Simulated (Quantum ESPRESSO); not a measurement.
# Angle-resolved view of the (100) face of rock-salt TaN (8-atom slab), part 4 of 5

Wanted: the bands by layer, the work function or ionisation potential, and valence spectra of the (100) face of rock-salt TaN (8-atom slab). Spin–orbit coupling is left out of the bands unless a step names it.

Quantum ESPRESSO 7.5; DFT, PBEsol, plane waves, ultrasoft GBRV pseudopotentials, scalar-relativistic.

So far, work function, upper face (eV): step 4 (planar potential and vacuum level) 3.48.

## Step 5: Projected DOS and spectra (continued)

Maxima picked by a test of local sharpness, so broad peaks and shoulders can be missing; peaks within 0.45 eV of a curve's cut are left out. Valence peaks, by row, the first 40 of 56 rows:

| photon energy (eV) | binding energy (eV) | height (% of the maximum within 13 eV) | main shell | its share (%) |
| --- | --- | --- | --- | --- |
| 21.2 | 9.753 | 12.1 | N 2p | 52.97 |
| 21.2 | 8.503 | 31.79 | N 2p | 57.68 |
| 21.2 | 6.703 | 87.6 | N 2p | 59.6 |
| 21.2 | 5.303 | 100 | N 2p | 58.32 |
| 21.2 | 3.603 | 18.56 | Ta 5d | 50.16 |
| 21.2 | 3.253 | 19.75 | Ta 5d | 55.4 |
| 21.2 | 2.653 | 21.53 | Ta 5d | 70.6 |
| 21.2 | 0.853 | 42.53 | Ta 5d | 81.23 |
| 21.2 | 0.203 | 42.92 | Ta 5d | 87.3 |
| 40.8 | 17.1 | 18.42 | N 2s | 60.23 |
| 40.8 | 15.55 | 24.45 | N 2s | 65.59 |
| 40.8 | 9.753 | 10.63 | N 2p | 60.2 |
| 40.8 | 8.453 | 29.05 | N 2p | 65.02 |
| 40.8 | 6.703 | 80.64 | N 2p | 67.2 |
| 40.8 | 5.303 | 100 | N 2p | 67.94 |
| 40.8 | 3.653 | 17.69 | N 2p | 62.06 |
| 40.8 | 3.253 | 18.13 | N 2p | 55.5 |
| 40.8 | 2.653 | 18.2 | Ta 5d | 60.81 |
| 40.8 | 0.853 | 34.61 | Ta 5d | 74.58 |
| 40.8 | 0.203 | 34.23 | Ta 5d | 81.97 |
| 250 | 17.05 | 170.9 | N 2s | 97.73 |
| 250 | 15.5 | 211.3 | N 2s | 98.16 |
| 250 | 9.753 | 13.07 | N 2p | 68.82 |
| 250 | 9.153 | 22.94 | N 2p | 68.39 |
| 250 | 8.503 | 36.37 | N 2p | 70.97 |
| 250 | 6.703 | 87.07 | N 2p | 84.49 |
| 250 | 5.303 | 100 | N 2p | 83.3 |
| 250 | 3.653 | 16.73 | N 2p | 80.61 |
| 250 | 3.253 | 15.99 | N 2p | 78.2 |
| 250 | 2.653 | 13.19 | N 2p | 67.88 |
| 250 | 0.853 | 21.49 | N 2p | 51.99 |
| 250 | 0.203 | 19.45 | Ta 5d | 41.98 |
| 1487 | 17.1 | 65.78 | N 2s | 60.73 |
| 1487 | 15.55 | 71.3 | N 2s | 65.14 |
| 1487 | 9.753 | 15.02 | Ta 5d | 87.2 |
| 1487 | 9.203 | 23.89 | Ta 5d | 86.38 |
| 1487 | 8.503 | 35.52 | Ta 5d | 86.19 |
| 1487 | 6.703 | 85.82 | Ta 5d | 93.45 |
| 1487 | 6.053 | 62.39 | Ta 5d | 94.1 |
| 1487 | 5.303 | 100 | Ta 5d | 93.76 |

The intensity has structure finer than the step of the table below, so its rows give means over 1 eV, whole bins alone (the curve runs from -20.3 to 1.47 eV). Peaks (eV: height): N K -6.7: 91.1, -5.2: 99.8; N K, E along x -6.6: 98.9, -5.2: 78.8; N K, E along y -6.6: 98.9, -5.2: 78.8; N K, E along z -7.1: 82.9, -5.2: 142; Ta L-beta5 -5.8: 100.0.

Shapes are the site's partial DOS without matrix elements, which overweights lines from ligand s bands. Table of intensity by emission energy less the core level's binding energy, zero at the Fermi level; means over each step; values in % of the unpolarised maximum:

| emission energy less the core level's binding energy (eV) | N K | N K, E along x | N K, E along y | N K, E along z | Ta L-beta5 |
| --- | --- | --- | --- | --- | --- |
| -19 | 0.0441 | 0.0447 | 0.0447 | 0.0429 | 13.4 |
| -18 | 0.0953 | 0.106 | 0.106 | 0.0736 | 17.6 |
| -17 | 0.185 | 0.194 | 0.194 | 0.167 | 21.5 |
| -16 | 0.385 | 0.196 | 0.196 | 0.765 | 23.2 |
| -15 | 0.332 | 0.165 | 0.165 | 0.665 | 22.8 |
| -14 | 0.126 | 0.124 | 0.124 | 0.129 | 22.1 |
| -13 | 0.167 | 0.171 | 0.171 | 0.157 | 23.3 |
| -12 | 0.253 | 0.264 | 0.264 | 0.231 | 27.3 |
| -11 | 0.508 | 0.549 | 0.549 | 0.428 | 34.9 |
| -10 | 6.56 | 7.85 | 7.85 | 3.98 | 46.7 |
| -9 | 21.6 | 23.7 | 23.7 | 17.3 | 62.1 |
| -8 | 40.2 | 37.8 | 37.8 | 44.9 | 79.0 |
| -7 | 81.3 | 85.8 | 85.8 | 72.3 | 93.0 |
| -6 | 66.4 | 74.6 | 74.6 | 49.8 | 99.4 |
| -5 | 71.6 | 61.1 | 61.1 | 92.6 | 97.4 |
| -4 | 15.1 | 15.2 | 15.2 | 15.0 | 91.3 |
| -3 | 10.6 | 9.97 | 9.97 | 12.0 | 87.8 |
| -2 | 9.43 | 9.55 | 9.55 | 9.19 | 86.9 |
| -1 | 12.0 | 12.8 | 12.8 | 10.5 | 82.2 |
| 0 | 5.15 | 4.78 | 4.78 | 5.67 | 68.9 |

The spectra weight each projected shell by its atomic cross section (Dirac–Hartree–Slater) and angular factor, for linear light with the analyser at 30° from the polarisation. Broadening, on top of any smearing of the DOS itself: a Gaussian of 0.15 eV and a Lorentzian of 0.2 eV plus 0 times the binding energy (full widths), Fermi edge at 20 K. Each atom is damped by exp[−depth/(λ cos θ)], θ = 0° from the normal, λ from the universal curve. The files freeze Ta 4f, so the spectra stop above those lines. Curves are cut 10 eV under the photon energy, above any shell that the free atom's threshold puts out of reach, or at the lower edge of the window: 11.2 eV at 21.2 eV, 20.4 eV at 40.8 eV, 20.4 eV at 250 eV, 20.4 eV at 1486.7 eV and 20.4 eV at 5950 eV. Dipole terms alone, which is rough above 3 keV; no background, satellites or final-state effects.

How the area divides among the shells (%):

| shell | 21.2 eV | 40.8 eV | 250 eV | 1486.7 eV | 5950 eV |
| --- | --- | --- | --- | --- | --- |
| N 2s | 0.0 | 7.9 | 57.2 | 16.0 | 9.5 |
| N 2p | 48.2 | 51.1 | 35.1 | 1.3 | 0.2 |
| Ta 6s | 0.0 | 0.0 | 1.0 | 1.7 | 4.9 |
| Ta 6p | 0.5 | 0.3 | 0.4 | 1.4 | 3.6 |
| Ta 5d | 51.3 | 40.6 | 6.3 | 79.7 | 81.9 |

At the Fermi level the DOS is 3.48 states/eV a cell, and on the broadened curves Ta 5d holds 74 % of the total there.

## Step 6: Bands by layer

The bands are solved at chosen points on the fixed potential, and their plane-wave coefficients give each state's share by layer.

bands.in

```
&control
  calculation = 'bands'
  prefix = 'pes'
  outdir = './tmp'
  pseudo_dir = './pp'
  verbosity = 'high'
/
&system
  ibrav = 0
  nat = 8
  ntyp = 2
  ecutwfc = 40.0
  ecutrho = 200.0
  occupations = 'smearing'
  nbnd = 45
  smearing = 'fd'
  degauss = 0.00147
  nspin = 2
  starting_magnetization(2) = -0.046
/
&electrons
  conv_thr = 4.8e-08
  mixing_beta = 0.3
  electron_maxstep = 120
  mixing_mode = 'local-TF'
  diago_full_acc = .true.
/
ATOMIC_SPECIES
N 14.0070 n_pbesol_v1.2.uspp.F.UPF
Ta 180.9479 ta_pbesol_v1.uspp.F.UPF
CELL_PARAMETERS angstrom
 3.081571400 0.000000000 0.000000000
 -3.081571400 3.081571400 0.000000000
 0.000000000 0.000000000 19.536999330
ATOMIC_POSITIONS crystal
N 1.000000000 1.000000000 0.676088100
Ta 1.000000000 0.500000000 0.661151980
N 1.000000000 0.500000000 0.555765980
Ta 1.000000000 1.000000000 0.555765980
N 1.000000000 1.000000000 0.444234020
Ta 1.000000000 0.500000000 0.444234020
N 1.000000000 0.500000000 0.323911900
Ta 1.000000000 1.000000000 0.338848020
K_POINTS crystal
37
 0.50000000 0.00000000 0.00000000 1
 0.45833333 0.00000000 0.00000000 1
 0.41666667 0.00000000 0.00000000 1
 0.37500000 0.00000000 0.00000000 1
 0.33333333 0.00000000 0.00000000 1
 0.29166667 0.00000000 0.00000000 1
 ! [... 29 more points ...]
 0.05555556 0.05555556 0.00000000 1
 0.02777778 0.02777778 0.00000000 1
```

Run with:

```
> OMP_NUM_THREADS=1 mpirun -n 4 pw.x -nk 4 -in bands.in > bands.out
```

Output:

```text
[banner, memory and clock lines left out]
Program PWSCF v.7.5 starts

          URL

     Atomic positions and unit cell read from directory:
     ./tmp/pes.save/

     Message from routine setup:
     using ibrav=0 with symmetry is DISCOURAGED, use correct ibrav instead

     G-vector sticks info

     bravais-lattice index     =            0
     lattice parameter (alat)  =       5.8233  a.u.
     unit-cell volume          =    1251.9844 (a.u.)^3
     number of atoms/cell      =            8
     number of atomic types    =            2
     number of electrons       =        72.00
     number of Kohn-Sham states=           45
     kinetic-energy cutoff     =      40.0000  Ry
     charge density cutoff     =     200.0000  Ry
     Exchange-correlation= SLA  PW   PSX  PSC
                           (   1   4  10   8   0   0   0)

     celldm(1)=   5.823326  celldm(2)=   0.000000  celldm(3)=   0.000000
     celldm(4)=   0.000000  celldm(5)=   0.000000  celldm(6)=   0.000000

     crystal axes: (cart. coord. in units of alat)
               a(1) = (   1.000000   0.000000   0.000000 )
               a(2) = (  -1.000000   1.000000   0.000000 )
               a(3) = (   0.000000   0.000000   6.339947 )

     reciprocal axes: (cart. coord. in units 2 pi/alat)
               b(1) = (  1.000000  1.000000 -0.000000 )
               b(2) = (  0.000000  1.000000  0.000000 )
               b(3) = (  0.000000 -0.000000  0.157730 )

     PseudoPot. # 1 for N  read from file:
     ./pp/n_pbesol_v1.2.uspp.F.UPF
     Pseudo is Ultrasoft + core correction, Zval =  5.0
     Generated by new atomic code, or converted to UPF format
     Using radial grid of  729 points,  4 beta functions with:
                l(1) =   0
                l(2) =   0
                l(3) =   1
                l(4) =   1
     Q(r) pseudized with  8 coefficients,  rinner =    0.900   0.900   0.900

     PseudoPot. # 2 for Ta read from file:
     ./pp/ta_pbesol_v1.uspp.F.UPF
     Pseudo is Ultrasoft + core correction, Zval = 13.0
     Generated by new atomic code, or converted to UPF format
     Using radial grid of  921 points,  7 beta functions with:
                l(1) =   0
                l(2) =   0
                l(3) =   1
                l(4) =   1
                l(5) =   2
                l(6) =   2
                l(7) =   3
     Q(r) pseudized with  6 coefficients,  rinner =    1.300   1.300   1.300
                                                       1.300   1.300   1.300
                                                       1.300

     atomic species   valence    mass     pseudopotential
     N                 5.00    14.00700     N ( 1.00)
     Ta               13.00   180.94790     Ta( 1.00)

     Starting magnetic structure
     atomic species   magnetization
     N               0.000
     Ta             -0.046

     16 Sym. Ops., with inversion, found ( 8 have fractional translation)

                                    s                        frac. trans.

      isym =  1     identity

 cryst.   s( 1) = (     1          0          0      )
                  (     0          1          0      )
                  (     0          0          1      )

 cart.    s( 1) = (  1.0000000  0.0000000  0.0000000 )
                  (  0.0000000  1.0000000  0.0000000 )
                  (  0.0000000  0.0000000  1.0000000 )

      isym =  2     180 deg rotation - cart. axis [0,0,1]

 cryst.   s( 2) = (    -1          0          0      )
                  (     0         -1          0      )
                  (     0          0          1      )

 cart.    s( 2) = ( -1.0000000  0.0000000  0.0000000 )
                  (  0.0000000 -1.0000000  0.0000000 )
                  (  0.0000000  0.0000000  1.0000000 )

      isym =  3     180 deg rotation - cart. axis [0,1,0]

 cryst.   s( 3) = (    -1          0          0      )    f =(  0.0000000 )
                  (     2          1          0      )       (  0.5000000 )
                  (     0          0         -1      )       (  0.0000000 )

 cart.    s( 3) = ( -1.0000000  0.0000000  0.0000000 )    f =( -0.5000000 )
                  (  0.0000000  1.0000000  0.0000000 )       (  0.5000000 )
                  (  0.0000000  0.0000000 -1.0000000 )       (  0.0000000 )

      isym =  4     180 deg rotation - cart. axis [1,0,0]

 cryst.   s( 4) = (     1          0          0      )    f =(  0.0000000 )
                  (    -2         -1          0      )       (  0.5000000 )
                  (     0          0         -1      )       (  0.0000000 )

 cart.    s( 4) = (  1.0000000  0.0000000  0.0000000 )    f =( -0.5000000 )
                  (  0.0000000 -1.0000000  0.0000000 )       (  0.5000000 )
                  (  0.0000000  0.0000000 -1.0000000 )       (  0.0000000 )

      isym =  5     180 deg rotation - cart. axis [1,1,0]

 cryst.   s( 5) = (     1          1          0      )    f =(  0.0000000 )
                  (     0         -1          0      )       (  0.5000000 )
                  (     0          0         -1      )       (  0.0000000 )

 cart.    s( 5) = (  0.0000000  1.0000000  0.0000000 )    f =( -0.5000000 )
                  (  1.0000000  0.0000000  0.0000000 )       (  0.5000000 )
                  (  0.0000000  0.0000000 -1.0000000 )       (  0.0000000 )

      isym =  6     180 deg rotation - cart. axis [1,-1,0]

 cryst.   s( 6) = (    -1         -1          0      )    f =(  0.0000000 )
                  (     0          1          0      )       (  0.5000000 )
                  (     0          0         -1      )       (  0.0000000 )

 cart.    s( 6) = (  0.0000000 -1.0000000  0.0000000 )    f =( -0.5000000 )
                  ( -1.0000000  0.0000000  0.0000000 )       (  0.5000000 )
                  (  0.0000000  0.0000000 -1.0000000 )       (  0.0000000 )

      isym =  7      90 deg rotation - cart. axis [0,0,-1]

 cryst.   s( 7) = (    -1         -1          0      )
                  (     2          1          0      )
                  (     0          0          1      )

 cart.    s( 7) = (  0.0000000  1.0000000  0.0000000 )
                  ( -1.0000000  0.0000000  0.0000000 )
                  (  0.0000000  0.0000000  1.0000000 )

      isym =  8      90 deg rotation - cart. axis [0,0,1]

 cryst.   s( 8) = (     1          1          0      )
                  (    -2         -1          0      )
                  (     0          0          1      )

 cart.    s( 8) = (  0.0000000 -1.0000000  0.0000000 )
                  (  1.0000000  0.0000000  0.0000000 )
                  (  0.0000000  0.0000000  1.0000000 )

      isym =  9     inversion

 cryst.   s( 9) = (    -1          0          0      )    f =(  0.0000000 )
[...]
k(   33) = (   0.1388889   0.1388889   0.0000000), wk =   0.0270270
        k(   34) = (   0.1111111   0.1111111   0.0000000), wk =   0.0270270
        k(   35) = (   0.0833333   0.0833333   0.0000000), wk =   0.0270270
        k(   36) = (   0.0555556   0.0555556   0.0000000), wk =   0.0270270
        k(   37) = (   0.0277778   0.0277778   0.0000000), wk =   0.0270270

     Dense  grid:    59743 G-vectors     FFT dimensions: (  27,  40, 180)

     Smooth grid:    42833 G-vectors     FFT dimensions: (  24,  36, 150)

     Dynamical RAM for                 wfc:       3.67 MB

     Dynamical RAM for     wfc (w. buffer):       3.67 MB

     Dynamical RAM for           str. fact:       1.82 MB

     Dynamical RAM for           local pot:       0.00 MB

     Dynamical RAM for          nlocal pot:      10.77 MB

     Dynamical RAM for                qrad:       4.24 MB

     Dynamical RAM for          rho,v,vnew:      14.37 MB

     Dynamical RAM for           G-vectors:       3.75 MB

     Dynamical RAM for          h,s,v(r/c):       0.37 MB

     Dynamical RAM for          <psi|beta>:       0.09 MB

     Dynamical RAM for                 psi:       7.35 MB

     Dynamical RAM for                hpsi:       7.35 MB

     Dynamical RAM for                spsi:       7.35 MB

     Dynamical RAM for      wfcinit/wfcrot:       7.39 MB

     Dynamical RAM for           addusdens:      82.72 MB

     Generating pointlists ...
     new r_m :   0.2756 (alat units)  1.6050 (a.u.) for type    1
     new r_m :   0.2756 (alat units)  1.6050 (a.u.) for type    2

     The potential is recalculated from file :
     ./tmp/pes.save/charge-density

     negative rho (up, down):  1.950E-01 1.950E-01
     Starting wfcs are   68 randomized atomic wfcs

     Band Structure Calculation
     Davidson diagonalization with overlap

     Computing kpt #:     1  of    19 on this pool

     Computing kpt #:     2  of    19 on this pool

     Computing kpt #:     3  of    19 on this pool

     Computing kpt #:     4  of    19 on this pool

     Computing kpt #:     5  of    19 on this pool

     Computing kpt #:     6  of    19 on this pool

     Computing kpt #:     7  of    19 on this pool

     Computing kpt #:     8  of    19 on this pool

     Computing kpt #:     9  of    19 on this pool

     Computing kpt #:    10  of    19 on this pool

     Computing kpt #:    11  of    19 on this pool

     Computing kpt #:    12  of    19 on this pool

     Computing kpt #:    13  of    19 on this pool

     Computing kpt #:    14  of    19 on this pool

     Computing kpt #:    15  of    19 on this pool

     Computing kpt #:    16  of    19 on this pool

     Computing kpt #:    17  of    19 on this pool

     Computing kpt #:    18  of    19 on this pool

     Computing kpt #:    19  of    19 on this pool

     ethr =  6.67E-11,  avg # of iterations = 55.9

     End of band structure calculation

 ------ SPIN UP ------------

          k = 0.5000 0.5000 0.0000 (  5392 PWs)   bands (ev):

   -61.2639 -61.2639 -61.2142 -61.2142 -28.3346 -28.3346 -28.1729 -28.1729
   -27.9281 -27.9281 -27.9031 -27.9031 -27.8400 -27.8400 -27.7697 -27.7697
    -9.6346  -9.6346  -8.0562  -8.0562   1.0493   1.0493   1.1939   1.1939
     1.4758   1.4758   2.5899   2.5899   2.9922   2.9922   3.2676   3.2676
     3.9956   3.9956   6.2817   6.2817   9.6380   9.6380  10.1090  10.1090
    11.5725  11.5725  11.7872  11.7872  11.8180

          k = 0.4583 0.4583 0.0000 (  5398 PWs)   bands (ev):

   -61.2646 -61.2646 -61.2153 -61.2145 -28.3289 -28.3267 -28.1779 -28.1656
   -27.9542 -27.9221 -27.9168 -27.8892 -27.8347 -27.8243 -27.7592 -27.7563
    -9.6047  -9.5946  -8.0234  -8.0215   0.7571   0.9622   1.0404   1.2271
     1.4708   1.5361   2.5786   2.5958   2.7853   2.9830   3.0861   3.2892
     3.9975   4.2190   6.2954   6.3061   9.5783   9.6402  10.0839  10.2128
    11.5198  11.5664  11.6593  11.7218  11.8272

          k = 0.4167 0.4167 0.0000 (  5400 PWs)   bands (ev):

   -61.2668 -61.2667 -61.2184 -61.2155 -28.3115 -28.3033 -28.1911 -28.1443
   -27.9894 -27.9380 -27.9046 -27.8847 -27.8192 -27.7960 -27.7306 -27.7216
    -9.5242  -9.4827  -7.9336  -7.9259   0.2755   0.5240   1.0164   1.0407
     1.4581   1.5006   2.3208   2.3569   2.6067   2.9194   2.9589   3.3641
     3.8756   4.6902   6.3407   6.5226   9.5576   9.6481   9.9857  10.3652
    11.2707  11.4145  11.4576  11.5531  11.6712

          k = 0.3750 0.3750 0.0000 (  5360 PWs)   bands (ev):

   -61.2704 -61.2703 -61.2233 -61.2170 -28.2847 -28.2654 -28.2067 -28.1103
[...]
10.6625  10.9770  11.2663  11.3421  11.4355

          k = 0.3333 0.3333 0.0000 (  5360 PWs)   bands (ev):

[...]
10.2185  10.2972  10.9379  11.0645  11.0649

          k = 0.2917 0.2917 0.0000 (  5352 PWs)   bands (ev):

[...]
9.8370  10.3081  10.5401  10.6103  10.6462

          k = 0.2500 0.2500 0.0000 (  5354 PWs)   bands (ev):

[...]
9.5284   9.8573   9.9807  10.4427  10.5237

          k = 0.2083 0.2083 0.0000 (  5338 PWs)   bands (ev):

[...]
9.1175   9.6046   9.9428  10.2027  10.3161

          k = 0.1667 0.1667 0.0000 (  5326 PWs)   bands (ev):

[...]
9.2412   9.7281   9.8479   9.9683  10.0086

          k = 0.1250 0.1250 0.0000 (  5313 PWs)   bands (ev):

[...]
8.8817   9.3571   9.5791   9.8048  10.5947

          k = 0.0833 0.0833 0.0000 (  5331 PWs)   bands (ev):

[...]
8.5127   9.0405   9.3486   9.5636  10.4696

          k = 0.0417 0.0417 0.0000 (  5327 PWs)   bands (ev):

[...]
8.5442   8.7951   9.0612   9.3543   9.6591

          k = 0.0000 0.0000 0.0000 (  5343 PWs)   bands (ev):

[...]
8.5970   8.5970   8.8637   9.2928   9.3182

          k = 0.0000 0.0625 0.0000 (  5317 PWs)   bands (ev):

[...]
8.5605   8.9320   9.1139   9.3536   9.6309

          k = 0.0000 0.1250 0.0000 (  5325 PWs)   bands (ev):

[...]
8.6082   9.4960   9.7122   9.7384  10.3089

          k = 0.0000 0.1875 0.0000 (  5332 PWs)   bands (ev):

[...]
8.7842   9.6683  10.2768  10.7557  10.7913

[...]
------ SPIN DOWN ----------

[...]
k = 0.2222 0.4444 0.0000 (  5351 PWs)   bands (ev):

[...]
10.2492  10.4710  10.9382  10.9732  11.0023

          k = 0.1944 0.3889 0.0000 (  5349 PWs)   bands (ev):

[...]
10.0156  10.3685  10.4755  10.5627  10.7331

          k = 0.1667 0.3333 0.0000 (  5350 PWs)   bands (ev):

[...]
9.5144   9.8372  10.1567  10.4473  10.5193

          k = 0.1389 0.2778 0.0000 (  5333 PWs)   bands (ev):

[...]
9.0842   9.8914  10.1200  10.2293  10.3755

          k = 0.1111 0.2222 0.0000 (  5327 PWs)   bands (ev):

[...]
9.5716   9.9215   9.9311  10.0698  10.2848

          k = 0.0833 0.1667 0.0000 (  5337 PWs)   bands (ev):

[...]
9.0714   9.6741   9.7190   9.9287  10.6522

          k = 0.0556 0.1111 0.0000 (  5318 PWs)   bands (ev):

[...]
-10.4230  -9.7419  -8.5476  -8.4353   0.0128   0.6194   1.6462   1.9197
     2.0994   2.3744   2.5990   2.8060   3.2008   3.4120   3.6735   3.7561
     4.4987   5.1136   5.9073   6.2149   6.5807   6.7564   7.7043   8.2851
     8.6524   9.2479   9.4335   9.6097  10.5420

          k = 0.0278 0.0556 0.0000 (  5330 PWs)   bands (ev):

   -61.3236 -61.3154 -61.2590 -61.2246 -28.2485 -28.1321 -27.8575 -27.8557
   -27.8408 -27.7412 -27.7003 -27.6071 -27.5750 -27.5372 -27.5244 -27.5061
   -10.6045  -9.8945  -8.7066  -8.5919   0.1030   0.8116   2.1570   2.5243
     2.5924   2.7659   2.8689   2.8928   3.2300   3.6412   4.2624   4.3465
     4.3787   4.6829   5.3630   6.0208   6.2710   6.4440   7.6783   8.2403
     8.5505   8.8491   9.0901   9.3587   9.6743

     XML data file, pseudopotentials, collected wavefunctions

                                        0.00s GPU  (    1189 calls)
```

Wall time 1.7 min (4 MPI ranks of Arm Neoverse V1, shared host); 6.9 min of CPU time.

(Continued in part 5 of 5.)

[Logs are printed without paths, hosts, clocks, repeated set-up lines and the standing remarks that a program may print on its own settings, such as how far it seeks lower states.]

[Hosts, paths, dates, database ids (printed as entryN), source tags and the programs' standing remarks are cut or masked in the printed files.]

[Maps of the electrostatic potential energy from the unnamed code leave out the sawtooth potential of an applied field or a dipole correction, so their vacuum need not be flat; work functions include it.]
